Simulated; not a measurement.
**Band extrema and thermoelectric coefficients of SiO2**

Aim: where do the bands of SiO2 have their extrema, how heavy are electrons and holes, and what Seebeck coefficient follows?

Calculated with an electronic-structure code; DFT PBEsol, scalar-relativistic, plane waves, PAW; PAW set soft_1.

This is a report of a sequence of runs, with most program output left out.

## Step 1: The starting structure

The structure is trigonal, space group P3_121 (No. 152). Conventional cell: a = 4.915 Å, b = 4.915 Å, c = 5.431 Å, α = 90.00°, β = 90.00°, γ = 120.00°. Nearest to Si lie 4 O at 1.61 to 1.62 Å. O has 2 Si at 1.61 to 1.62 Å nearest. Farther neighbours and most contacts between anions are not listed.

## Step 2: A first look on a coarse mesh

A coarse mesh with broad smearing shows cheaply whether there is a gap and how far the cell is from rest. The later settings follow from it.

input.yaml reads:

```yaml
crystal:
  lattice:
    - [4.9149661767, 0.0, 0.0]
    - [-2.4574830884, 4.2564855678, 0.0]
    - [0.0, 0.0, 5.43130114]
  atoms:
    - { symbol: Si, position: [0.53108859, 0.53108859, 0.0] }
    - { symbol: Si, position: [0.0, 0.46891141, 0.66666667] }
    - { symbol: Si, position: [0.46891141, 0.0, 0.33333333] }
    - { symbol: O, position: [0.26922311, 0.41339429, 0.78489098] }
    - { symbol: O, position: [0.58660571, 0.85582882, 0.11822431] }
    - { symbol: O, position: [0.14417118, 0.73077689, 0.45155765] }
    - { symbol: O, position: [0.41339429, 0.26922311, 0.21510902] }
    - { symbol: O, position: [0.73077689, 0.14417118, 0.54844235] }
    - { symbol: O, position: [0.85582882, 0.58660571, 0.88177569] }
kpoints:
  mp_grid: { grid: [6, 6, 4] }
hamiltonian:
  xc: pbesol
  pseudopotentials: { kind: paw, paw: { folder: soft_1 }, xc_functional: pbe }
scf:
  occupations: { method: gaussian, width: 0.1 }
output:
  forces: true
  stress: true
  eigenvalues: true
basis:
  ecutwfc: 600.0
```

Launch:

```bash
> dft run input.yaml --threads 4 --pin off --max-ram 10240MiB --backend cpu --events-out ev --progress --plain --runs-dir out
```

The job ended after 3 s (4 threads of Arm Neoverse V2, shared host; peak memory 0.46 GiB; 10 s of CPU time).

A gap read on the k-mesh alone can miss the band edges.

Numbers from this step:

* free energy: -5239.8909 eV
* pressure: 2.697 GPa
* energy per atom: -582.2101 eV
* volume per atom: 12.63 Å³/atom
* VBM k: 0.3333, 0.3333, 0
* CBM k: 0, 0, 0
* gap on the ground-state mesh: 5.831 eV
* direct gap on the ground-state mesh: 6.139 eV

Force by atom:

```csv
atom,x (eV/Å),y (eV/Å),z (eV/Å),size
Si1,-0.014,-0.024,0.000,0.028
Si2,-0.014,0.024,0.000,0.028
Si3,0.028,0.000,0.000,0.028
O4,0.062,-0.150,-0.093,0.187
O5,0.099,0.129,-0.093,0.187
O6,-0.161,0.021,-0.093,0.187
O7,-0.161,-0.021,0.093,0.187
O8,0.099,-0.129,0.093,0.187
O9,0.062,0.150,0.093,0.187
```

The cell starts compressed (2.7 GPa), and the mesh shows a gap of 5.83 eV.

## Step 3: Relaxation

Band edges move by tens of meV for each per cent of volume, so cell and ions are relaxed before anything is read from the bands.

input.yaml: that of step 2 with these lines changed.

```diff
@@ -21,3 +21,3 @@
 scf:
-  occupations: { method: gaussian, width: 0.1 }
+  occupations: { method: gaussian, width: 0.02 }
 output:
@@ -26,3 +26,12 @@
   eigenvalues: true
+  write_density: true
+  write_potential: true
+  elf: true
+  volumetric_format: npy
 basis:
   ecutwfc: 600.0
+relax:
+  adjacent_minimum: "off"
+  f_tol: 0.005
+  max_steps: 80
+  cell: { stress_tol: 0.05 }
```

Run time: 20 s. Hardware: 4 threads; peak memory 0.52 GiB; 78 s of CPU time.

Relaxation path:

```csv
step,energy less that of the first step (eV),largest force component (eV/Å),pressure (GPa),volume (Å³)
1,0.0000,0.1611,2.70,113.63
2,-0.0097,0.0998,1.44,114.40
3,-0.0141,0.0259,-0.01,115.32
4,-0.0142,0.0191,-0.05,115.33
5,-0.0144,0.0123,-0.02,115.51
6,-0.0145,0.0004,0.00,115.47
7*,-0.0148,0.0004,0.00,115.47
```

Relaxation steps marked * repeat the geometry before them on a plane-wave basis chosen anew for their cell, so energy and pressure can jump there.

The run keeps the 6 symmetry operations that it works with, so distortions that break them were not tested.

```csv
"conventional cell, symmetrised",before,after,change
a (Å),4.915,4.950,+0.7 %
b (Å),4.915,4.950,+0.7 %
c (Å),5.431,5.442,+0.2 %
volume (Å³/atom),12.63,12.83,+1.6 %
```

The atoms that moved most (Å, as changes of fractional coordinates times the final cell):

```csv
atom,dx,dy,dz,length
O9,-0.010,0.004,-0.004,0.011
O5,0.008,-0.007,0.004,0.011
O4,-0.010,-0.004,0.004,0.011
O7,0.002,-0.010,-0.004,0.011
O6,0.002,0.010,0.004,0.011
O8,0.008,0.007,-0.004,0.011
Si3,0.008,0.000,0.000,0.008
Si2,-0.004,0.007,0.000,0.008
```

The relaxed structure:

```cif
data_structure
_symmetry_space_group_name_H-M 'P 1'
_symmetry_Int_Tables_number 1
_cell_length_a 4.9497
_cell_length_b 4.9497
_cell_length_c 5.4422
_cell_angle_alpha 90.000
_cell_angle_beta 90.000
_cell_angle_gamma 120.000
_cell_volume 115.47
loop_
_atom_site_label
_atom_site_type_symbol
_atom_site_fract_x
_atom_site_fract_y
_atom_site_fract_z
_atom_site_occupancy
Si1 Si 0.52957 0.52957 0.00000 1
Si2 Si 0.00000 0.47043 0.66667 1
Si3 Si 0.47043 0.00000 0.33333 1
O4 O 0.26682 0.41256 0.78562 1
O5 O 0.58744 0.85425 0.11895 1
O6 O 0.14575 0.73318 0.45228 1
O7 O 0.41256 0.26682 0.21438 1
O8 O 0.73318 0.14575 0.54772 1
O9 O 0.85425 0.58744 0.88105 1
```

This step gave:

```
free energy                         : -5239.9057 eV
pressure                            : -6.45e-4 GPa
energy per atom                     : -582.2117 eV
volume per atom                     : 12.83 Å³/atom
gap on the ground-state mesh        : 5.722 eV
direct gap on the ground-state mesh : 6.034 eV
```

ELF in the ac plane at fractional y = 0.000, with atoms of Si within 0.2 Å of it. It is the smooth field of the valence electrons, not physical close to the nuclei.

Ten even steps from '0' (0.00) to '9' (0.84), each cell a mean:
```
00000002565200
00000000010000
00000000000000
00000001333100
00000014787510
00011015999830
00133126999850
00245326999740
00124213675310
00012132221000
00022222453100
00234325888620
00244226999840
00122126999840
00000015899720
```
Columns run along a (4.9 Å), rows up along c (5.4 Å). Atoms in or near the plane, at fractional coordinates: Si at (0.47, 0.33).

Electrostatic potential energy in the ac plane at fractional y = 0.000, with atoms of Si within 0.2 Å of it. With pseudopotentials it is smooth inside the atoms' cores, unlike the true potential.

Values in eV, 15 rows by 14 columns, each cell a mean:
```
 10  10  10  10  10   9  10  10  10  10  10  10  10  10
 10  10  10  10  10  10  10  10  10  10  10  10  10  10
 10  10  10  10  10  10  10  10  10  10  10  10  10  10
 10  10  10  10  10  10  10  10  10  10  10  10  10  10
 10  10  10  10   9   9   9   9   9   9   9  10  10  10
 10  10  10  10   9   8   8   7   5  -1   5   9  10  10
 10  10  10   9   7   4   3   2  -4 -14  -2   8  10  10
 10  10   9   7   2  -7 -15 -13  -7  -6   3   9  10  10
 10  10   9   5  -6 -26 -27 -28 -22  -2   5   9  10  10
 10  10   8   3 -13 -28  -8 -14 -29  -6   5   9  10  10
 10  10   8   4 -10 -29 -19 -22 -27  -4   5   9  10  10
 10  10   9   6  -1 -16 -25 -24 -13  -2   5   9  10  10
 10  10   9   8   5   1  -3  -3  -6 -12   0   8  10  10
 10  10  10   9   8   7   6   5  -1  -9   1   9  10  10
 10  10  10  10   9   9   9   9   8   6   8  10  10  10
```
Columns run along a (4.9 Å; values clipped at the 3rd and 97th percentile), rows up along c (5.4 Å). Atoms in or near the plane, at fractional coordinates: Si at (0.47, 0.33).

Valence density in the ac plane at fractional y = 0.000, with atoms of Si within 0.2 Å of it. It is the smooth field of the valence electrons, not physical close to the nuclei.

Ten even steps from '0' (0.0 e/Å³) to '9' (1.6 e/Å³), each cell a mean:
```
00000000000000
00000000000000
00000000000000
00000000000000
00000000121000
00000001464100
00000013696200
00011123674100
00011112332000
00011101121000
00011111221000
00011113553100
00001113795200
00000012585200
00000001232100
```
Columns run along a (4.9 Å), rows up along c (5.4 Å). Atoms in or near the plane, at fractional coordinates: Si at (0.47, 0.33).

## Step 4: Tight relaxation

The runs that follow take small differences, which need a base closer to rest than an ordinary relaxation gives.

input.yaml reads:

```yaml
crystal:
  lattice:
    - [4.949705659, 0.0, 0.0]
    - [-2.4748528295, 4.2865708419, 0.0]
    - [0.0, 0.0, 5.4422416418]
  atoms:
    - { symbol: Si, position: [0.5295673302, 0.5295673302, 0.0] }
    - { symbol: Si, position: [0.0, 0.4704326698, 0.6666666667] }
    - { symbol: Si, position: [0.4704326698, 0.0, 0.3333333333] }
    - { symbol: O, position: [0.2668160418, 0.4125625775, 0.7856153131] }
    - { symbol: O, position: [0.5874374225, 0.8542534643, 0.1189486464] }
    - { symbol: O, position: [0.1457465357, 0.7331839582, 0.4522819798] }
    - { symbol: O, position: [0.4125625775, 0.2668160418, 0.2143846869] }
    - { symbol: O, position: [0.7331839582, 0.1457465357, 0.5477180202] }
    - { symbol: O, position: [0.8542534643, 0.5874374225, 0.8810513536] }
kpoints:
  mp_grid: { grid: [6, 6, 4] }
hamiltonian:
  xc: pbesol
  pseudopotentials: { kind: paw, paw: { folder: soft_1 }, xc_functional: pbe }
scf:
  occupations: { method: fixed }
output:
  forces: true
  stress: true
  eigenvalues: true
basis:
  ecutwfc: 600.0
relax:
  adjacent_minimum: "off"
  f_tol: 0.001
  max_steps: 60
  cell: { stress_tol: 0.01 }
```

The job ended after 6.4 s (4 threads; peak memory 0.5 GiB).

Little changed from the start: no atom moved by 0.005 Å and no cell edge by 0.1 %.

This step gave:

```
pressure : -6.40e-4 GPa
```

## Step 5: Band mesh and path

A mesh of 12×12×8 points at fixed density shows where the extrema lie and feeds the interpolation.

input.yaml, the sections that differ from step 4:

```yaml
kpoints:
  mp_grid: { grid: [6, 6, 4] }
  band_path:
    path:
      - [[0.0, 0.0, 0.0], [0.5, 0.0, 0.0], [0.33333333, 0.33333333, 0.0], [0.0, 0.0, 0.0], [0.0, 0.0, 0.5], [0.5, 0.0, 0.5], [0.33333333, 0.33333333, 0.5], [0.0, 0.0, 0.5]]
      - [[0.5, 0.0, 0.5], [0.5, 0.0, 0.0]]
      - [[0.33333333, 0.33333333, 0.5], [0.33333333, 0.33333333, 0.0]]
    npoints: 8
scf:
  occupations: { method: gaussian, width: 0.01 }
  n_extra_bands: 15
output:
  eigenvalues: true
  boltztrap: { nscf_kmesh: [12, 12, 8] }
checkpoint:
  read: start.run
  write: ck
  compress: false
  write_wavefunctions: false
  write_every: 100000
# crystal, hamiltonian, basis: as in step 4
# relax: removed
```

Wall time 24 s (4 threads); peak memory 0.77 GiB; 96 s of CPU time.

Numbers from this step:

| Property | Result |
| --- | --- |
| free energy | -5239.9058 eV |
| energy per atom | -582.2118 eV |

The electronic bands at the labelled points (eV, zero at the Fermi level of the run; v1 is the highest filled band, c1 the lowest empty one):

```csv
point,v4,v3,v2,v1,c1,c2,c3,c4
Γ,-3.86,-3.54,-3.17,-3.17,2.86,6.20,6.20,6.64
halfway,-3.86,-3.69,-3.10,-3.01,3.74,6.17,6.24,6.76
M,-3.87,-3.62,-3.13,-2.90,5.09,5.86,6.56,6.58
halfway,-3.93,-3.48,-3.17,-2.88,5.28,5.91,6.45,6.79
K,-4.06,-3.29,-3.29,-2.86,5.75,5.75,6.29,7.22
halfway,-3.76,-3.72,-3.10,-2.97,3.99,6.17,6.32,6.80
Γ,-3.86,-3.54,-3.17,-3.17,2.86,6.20,6.20,6.64
halfway,-3.94,-3.39,-3.08,-2.96,3.46,6.05,6.09,6.15
A,-4.07,-3.08,-3.08,-2.95,4.81,4.81,5.95,6.64
halfway,-3.94,-3.31,-3.28,-3.01,5.17,5.33,6.25,6.62
L,-3.73,-3.70,-3.45,-3.05,5.69,6.21,6.54,6.72
halfway,-3.72,-3.69,-3.47,-3.18,5.71,6.39,6.63,6.75
H,-3.79,-3.62,-3.43,-3.43,5.76,6.66,6.66,6.96
halfway,-3.91,-3.40,-3.25,-3.08,5.28,5.49,6.30,6.78
A,-4.07,-3.08,-3.08,-2.95,4.81,4.81,5.95,6.64
jump to L,-3.73,-3.70,-3.45,-3.05,5.69,6.21,6.54,6.72
halfway,-3.80,-3.57,-3.30,-2.98,5.36,5.95,6.43,6.90
M,-3.87,-3.62,-3.13,-2.90,5.09,5.86,6.56,6.58
jump to H,-3.79,-3.62,-3.43,-3.43,5.76,6.66,6.66,6.96
halfway,-3.85,-3.40,-3.37,-3.06,5.72,6.09,6.47,7.09
K,-4.06,-3.29,-3.29,-2.86,5.75,5.75,6.29,7.22
```

The path shows an indirect gap of 5.72 eV (valence top at K, conduction bottom at Γ). The least direct gap is 6.01 eV.

## Step 6: Search between mesh points

An extremum need not lie on a mesh point. Small steps around each candidate give slope and curvature, and a Newton step moves towards the true extremum.

input.yaml, the sections that differ from step 5:

```yaml
kpoints:
  mp_grid: { grid: [6, 6, 4] }
output:
  eigenvalues: true
  eigenstates:
    kpoints:
      - [0.0, 0.25, -0.25]
      - [0.048112522, 0.225943739, -0.25]
      - [0.0, 0.291666667, -0.25]
      - [0.0, 0.25, -0.19709989]
      - [0.034020691, 0.262452437, -0.25]
      - [0.034020691, 0.203526872, -0.25]
      - [0.034020691, 0.232989655, -0.212593974]
      - [0.034020691, 0.232989655, -0.287406026]
      - [0.0, 0.279462783, -0.212593974]
      - [0.0, 0.279462783, -0.287406026]
      - [-0.048112522, 0.274056261, -0.25]
      - [0.0, 0.208333333, -0.25]
      - [0.0, 0.25, -0.30290011]
      - [-0.034020691, 0.237547563, -0.25]
      - [-0.034020691, 0.296473128, -0.25]
      - [-0.034020691, 0.267010345, -0.287406026]
      - [-0.034020691, 0.267010345, -0.212593974]
      - [0.0, 0.220537217, -0.287406026]
      - [0.0, 0.220537217, -0.212593974]
# crystal, hamiltonian, scf, basis, checkpoint: as in step 5
```

Wall time 5.2 s (4 threads); peak memory 0.49 GiB.

## Step 7: Search between mesh points

input.yaml, the sections that differ from step 6:

```yaml
output:
  eigenvalues: true
  eigenstates:
    kpoints:
      - [0.0, 0.258524197, -0.229139562]
      - [0.016037507, 0.250505443, -0.229139562]
      - [0.0, 0.272413086, -0.229139562]
      - [0.0, 0.258524197, -0.211506192]
      - [0.01134023, 0.262675009, -0.229139562]
      - [0.01134023, 0.243033154, -0.229139562]
      - [0.01134023, 0.252854082, -0.216670887]
      - [0.01134023, 0.252854082, -0.241608238]
      - [0.0, 0.268345124, -0.216670887]
      - [0.0, 0.268345124, -0.241608238]
      - [-0.016037507, 0.26654295, -0.229139562]
      - [0.0, 0.244635308, -0.229139562]
      - [0.0, 0.258524197, -0.246772932]
      - [-0.01134023, 0.254373384, -0.229139562]
      - [-0.01134023, 0.274015239, -0.229139562]
      - [-0.01134023, 0.264194312, -0.241608238]
      - [-0.01134023, 0.264194312, -0.216670887]
      - [0.0, 0.248703269, -0.241608238]
      - [0.0, 0.248703269, -0.216670887]
# crystal, kpoints, hamiltonian, scf, basis, checkpoint: as in step 6
```

Elapsed: 5.2 s, on 4 threads; peak memory 0.48 GiB; 20 s of CPU time.

## Step 8: Effective masses

Central differences along 13 directions give the curvature at each extremum. Two step lengths are used, which the caption names.

input.yaml, the sections that differ from step 7:

```yaml
output:
  eigenvalues: true
  eigenstates:
    kpoints:
      - [0.0, 0.0, 0.0]
      - [0.006302161, -0.00315108, 0.0]
      - [0.0, 0.005457832, 0.0]
      - [0.0, 0.0, 0.006929277]
      - [0.004456301, 0.001631119, 0.0]
      - [0.004456301, -0.00608742, 0.0]
      - [0.004456301, -0.00222815, 0.004899739]
      - [0.004456301, -0.00222815, -0.004899739]
      [... 151 more points cut here ...]
# crystal, kpoints, hamiltonian, scf, basis, checkpoint: as in step 7
```

It took 24 s on 4 threads; peak memory 0.83 GiB; 96 s of CPU time.

This step gave:

| Quantity | Value |
| --- | --- |
| gap | 5.722 eV |
| least direct gap at the extrema | 6.034 eV |

Principal masses from central differences at 0.008 and 0.03 1/Å; none where several bands meet, where no mass tensor could be fitted or where the gap at the point is too small for a parabola. Band extrema:

```csv
band,point,k1,k2,k3,valleys in the zone,degeneracy,E - E_VBM (eV),direct gap there (eV),m1 (m_e),m2 (m_e),m3 (m_e),DOS mass of one valley (m_e),conductivity mass (m_e),non-parabolicity (1/eV)
conduction,Γ,0,0,0,1,1,5.722,6.034,0.488,0.501,0.501,0.496,0.496,-
valence,K,0.3333,0.3333,0,2,1,0,8.616,1.49,8.32,8.33,4.69,3.29,-
valence,"(0,0.26,-0.23)",0,0.2577,-0.2299,6,1,-0.0304,7.038,1.66,3.39,9.81,3.81,3,-
```

Cartesian directions of the cell. Directional masses, by row:

```csv
band,point,branch from the edge,offset from the edge (eV),m along 100 (m_e),m along 010 (m_e),m along 001 (m_e),m along 110 (m_e),m along 101 (m_e),m along 011 (m_e),m along 111 (m_e)
conduction,Γ,1,0,0.501,0.501,0.488,0.501,0.494,0.494,0.496
valence,K,1,0,8.3,8.31,1.49,8.3,2.53,2.53,3.3
valence,"(0,0.26,-0.23)",1,0,3.4,5.04,1.97,4.06,2.49,6.44,4.96
```

The refined gap is 5.722 eV, within a few meV of the value on the ground-state mesh.

(Continued in part 2 of 2.)

[Launcher and loader lines and one remark on files are left out of these logs.]

[Logs are printed without paths, hosts, clocks, repeated set-up lines and the standing remarks that a program may print on its own settings, such as how far it seeks lower states.]

[Hosts, paths, dates, database ids (printed as entryN), source tags and the programs' standing remarks are cut or masked in the printed files.]
